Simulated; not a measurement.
```cif
data_tmsb
_symmetry_space_group_name_H-M 'Fm-3m'
_symmetry_Int_Tables_number 225
_cell_length_a 6.0415
_cell_length_b 6.0415
_cell_length_c 6.0415
_cell_angle_alpha 90.000
_cell_angle_beta 90.000
_cell_angle_gamma 90.000
_cell_volume 220.51
loop_
_atom_site_label
_atom_site_type_symbol
_atom_site_symmetry_multiplicity
_atom_site_Wyckoff_symbol
_atom_site_fract_x
_atom_site_fract_y
_atom_site_fract_z
_atom_site_occupancy
Tm1 Tm 4 b 0.50000 0.00000 0.00000 1
Sb1 Sb 4 a 0.00000 0.00000 0.00000 1
_calc_subject 'TmSb (Fm-3m): phonons and vibrational spectra'
_calc_method 'DFT LDA, scalar-relativistic, plane waves, PAW'
_calc_program 'unnamed code'
_calc_settings_of_one_run 'cutoff 420 eV, 12×12×12 k-mesh, 4×4×4 q-mesh, Gaussian occupations, smearing width 0.15 eV, collinear spin, starting moments 1.56 0 μB'
_calc_cost '7 runs, 48 min in all on 4 threads of Arm Neoverse V1, shared host (the runs of this entry)'
_calc_notes 'The database entry behind the starting cell differs from later determinations by our own check (an axis about 0.4 % long against later determinations). In doubt: a part-filled 4f shell, where there is one, can sit in one of many states, so energies may not be the lowest and differences between runs may mislead; derivatives with an open 4f shell can jump between states, which bears on forces and vibrations. The run is spin-polarised, with a total moment of 1.50 μB a cell (absolute 1.50). The ferromagnetic order comes from parallel starting moments and need not be the ground state. With no gap, or one that is small against the smearing, the frequencies hang on the k mesh and the smearing, most of all near Kohn anomalies. The 4f shell is treated without a U, so valence and screening may be off. Spin-orbit coupling is left out, which can matter for the heavy elements here. These are harmonic frequencies at zero temperature: anharmonic shifts, linewidths and thermal expansion are left out.'
_calc_space_group_after_relaxation_within_0p01_a 'Fm-3m'
_calc_volume_per_atom '27.6 Å³'
_calc_electronic_character 'no gap on this mesh'
_calc_zero_point_energy_per_atom '18.5 meV'
_calc_heat_capacity_at_300_k '24.4 J/(mol atoms K)'
_calc_vibrational_entropy_at_300_k '46.0 J/(mol atoms K)'
_calc_debye_temperature_second_moment '197 K'
_calc_imaginary_modes_on_the_4x4x4_q_mesh 'none'
_calc_net_magnetic_moment_of_the_cell_as_run '1.50 μB'
```

[Logs are printed without paths, hosts, clocks, repeated set-up lines and the standing remarks that a program may print on its own settings, such as how far it seeks lower states.]

[Hosts, paths, dates, database ids (printed as entryN), source tags and the programs' standing remarks are cut or masked in the printed files.]
